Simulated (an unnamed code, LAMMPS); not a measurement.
# Charge trapping in glassy 79TiO2-21SiO2 (mol %) (99 atoms): runs compared

Does an extra electron or hole in glassy 79TiO2-21SiO2 (mol %) (99 atoms) stay spread out, or do the atoms trap it?

Computed with the unnamed code: Kohn-Sham DFT, PBE, PAW (set soft_2), plane waves.

## 1. The cell as built

The cell holds 99 atoms: 26 Ti, 7 Si and 66 O. Cell: a = 11.048 Å, b = 11.048 Å, c = 11.048 Å, α = 90.0°, β = 90.0°, γ = 90.0°. 99 atoms (26 Ti, 7 Si, 66 O) placed at random at 3.23 g/cm³, melted at 4000 K for 10 ps at fixed volume with the Morse and Coulomb pair potential with partial charges (Pedone, Malavasi, Menziani, Cormack and Segre, J. Phys. Chem. B 110, 11780 (2006)). Quenched from 4000 K to 300 K at 50 K/ps and fixed volume, held 10 ps at zero pressure.

Limits known from the start: The quench rate of 50 K/ps is orders of magnitude faster than experiment, which tends to freeze in extra defects. The starting topology of bonds comes from the classical model, and needn't be the one that DFT or experiment would give. Sampling is at Γ alone, for a cell whose shortest periodic width is 11 Å.

## 2. The reference run

The reference is a single point at the end of the relaxation.

The charged cells start from the geometry of this run, on a uniform background, with spin and a narrow Fermi–Dirac smearing.

Its input, with most atom lines left out:

```yaml
crystal:
  lattice:
    - [11.04811, 0.0, 0.0]
    - [0.0, 11.04811, 0.0]
    - [0.0, 0.0, 11.04811]
  atoms:
    - { symbol: Ti, position: [0.24718, 0.74003, 0.09358] }
    - { symbol: Ti, position: [0.24522, 0.5258, 0.88485] }
    - { symbol: Ti, position: [0.78975, 0.74812, 0.99885] }
    - { symbol: Ti, position: [0.45471, 0.67813, 0.72569] }
    - { symbol: Ti, position: [0.49641, 0.24733, 0.15546] }
    - { symbol: Ti, position: [0.41469, 0.51343, 0.25493] }
    - { symbol: Ti, position: [0.12466, 0.38354, 0.27232] }
    [... atom lines 8 to 99 left out ...]
kpoints:
  mp_grid: { grid: [1, 1, 1] }
hamiltonian:
  xc: pbe
scf:
  occupations: { method: gaussian, width: 0.05 }
output:
  forces: true
  stress: true
  populations: true
  dos:
    method: { smearing: { sigma: 0.1 } }
    de: 0.1
    projected: { site_lists: { O: [O], Si: [Si], Ti: [Ti] } }
  eigenvalues: true
  write_density: true
  write_potential: true
  volumetric_format: npy
  elf: true
```

| Item | Value |
| --- | --- |
| free energy per atom | -1080.9458 eV/atom |
| r.m.s. force component | 0.00438 eV/Å |
| pressure | -0.5346 GPa |

Filled and empty levels are parted by 2.93 eV (at Γ alone); a semilocal functional tends to put such gaps too low. In a disordered cell it changes from sample to sample, and tail or defect levels can set it.

## 3. The runs

Each row is one run, on 4 threads of Arm Neoverse V1, shared host. The free energy is the program's total, comparable only between runs with the same functional, potentials and atoms; between charge states it hangs on the program's zero of potential.

```
                                              run  atoms    outcome  ionic steps, all passes  free energy (eV)     time  host memory (GiB)
                        Single point at the start     99  converged                        -       -107006.224     22 s                1.9
                                       Relaxation     99  converged                       12       -107013.639  3.2 min                1.9
             Single point at the relaxed geometry     99  converged                        -       -107013.639     34 s                2.0
                    An extra electron, atoms held     99  converged                        -       -107006.236  2.4 min                3.3
                 An extra electron, atoms relaxed     99  converged                        7       -107006.318  6.7 min                3.3
An extra electron, levels at the relaxed geometry     99  converged                        -       -107006.318    2 min                3.3
          Neutral at the geometry of the electron     99  converged                        -       -107013.467     35 s                2.0
                        An extra hole, atoms held     99  converged                        -       -107017.990  2.5 min                3.3
                     An extra hole, atoms relaxed     99  converged                       14       -107018.153   12 min                3.3
    An extra hole, levels at the relaxed geometry     99  converged                        -       -107018.153  1.9 min                3.3
              Neutral at the geometry of the hole     99  converged                        -       -107012.947     36 s                2.0
```

A closer look about Ti5, which holds the most spin of the extra electron after relaxation: 9 atoms, nearest first, numbered in the order of the input, with positions taken from that point.

| atom | x | y | z | distance (Å) | Löwdin charge (e) | moment (μB) |
| --- | --- | --- | --- | --- | --- | --- |
| Ti5 | 0.00 | 0.00 | 0.00 | 0.00 | 1.34 | 0.16 |
| O57 | -0.08 | 0.40 | 1.80 | 1.84 | -0.70 | 0.00 |
| O85 | 1.79 | -0.43 | -0.31 | 1.86 | -0.65 | 0.00 |
| O35 | -1.57 | 0.02 | -1.11 | 1.92 | -0.64 | 0.00 |
| O39 | -0.58 | -1.91 | 0.23 | 2.01 | -0.64 | -0.01 |
| O95 | 0.03 | 2.10 | -0.39 | 2.13 | -0.66 | 0.00 |
| Ti6 | -0.85 | 2.95 | 1.09 | 3.25 | 1.33 | 0.03 |
| O82 | -2.31 | 1.87 | 1.36 | 3.27 | -0.60 | 0.00 |
| Ti21 | 0.09 | -3.14 | -1.01 | 3.30 | 1.30 | 0.14 |

The surroundings of O98, which holds the most spin of the extra hole after relaxation, nearest first, numbered as they follow in the input and with coordinates relative to it.

```
atom      x      y      z  distance (Å)  Löwdin charge (e)  moment (μB)
 O98   0.00   0.00   0.00          0.00              -0.48         0.44
Ti10  -1.76   0.14  -0.57          1.86               1.36        -0.05
 Ti8   1.38   1.00   1.08          2.02               1.32        -0.01
 O84  -1.21   1.19  -1.92          2.57              -0.53         0.27
 O72   1.93   1.53  -0.82          2.59              -0.65         0.05
 O60   0.24   0.87   2.53          2.69              -0.58         0.02
 O96  -2.35   0.83   1.07          2.71              -0.58         0.02
 O61  -2.13  -1.67  -1.15          2.94              -0.68         0.00
```

## 4. Energies and spread of the extra charge

Energies are differences within one cell and functional; the shift is the gain plus the neutral cell's energy at the new geometry, that is how much cheaper the vertical process becomes there. The spread is the participation number of the site moments (1/Σw², over the spin inside atomic spheres), with the atom that holds the largest share and the spin that the spheres hold in all.

| carrier | charged less neutral, atoms held (eV) | gain on relaxing (eV) | neutral cell at that geometry, less the reference (eV) | shift of the vertical energy (eV) | spread, atoms held | spread, relaxed |
| --- | --- | --- | --- | --- | --- | --- |
| electron | 7.403 | 0.083 | 0.172 | 0.254 | 21; Ti5 10 % of 0.80 μB | 8; Ti5 21 % of 0.76 μB |
| hole | -4.352 | 0.163 | 0.691 | 0.854 | 36; O70 7 % of 0.98 μB | 4; O98 45 % of 0.99 μB |

## 5. Outcome

The extra electron gains 0.083 eV as the atoms relax, and its spin goes from about 21 to 8 atoms: a partial localisation as the atoms move, with the largest share on Ti5. The extra hole gains 0.16 eV as the atoms relax, and its spin goes from about 36 to 4 atoms: the atoms trap it, with the largest share on O98. The O98–O84 distance goes from 2.78 to 2.57 Å. Adding the two vertical energies gives 3.05 eV, against a gap of 2.93 eV in the neutral cell. The zero of the potential cancels in this sum; the excess isn't taken apart here: charging of a small cell, filling of bands on a coarse mesh and the attraction to the background can all enter.

Caveats: Single energies of charged cells hang on the program's zero of potential. In the spin-polarised runs the search for a state of lower energy was switched off. No distortion was seeded, so a trapped state behind a barrier can't be found. Local and semilocal functionals favour spread-out charges, so trapping can be missed. The stress is far from hydrostatic: its diagonal is -2.8, 1.4, -0.2 GPa, compression counted positive. Charged cells carry a uniform background, with no correction for images.

The DFT runs together took 33 min of wall time.

[Logs are printed without paths, hosts, clocks, repeated set-up lines and the standing remarks that a program may print on its own settings, such as how far it seeks lower states.]

[Hosts, paths, dates, database ids (printed as entryN), source tags and the programs' standing remarks are cut or masked in the printed files.]
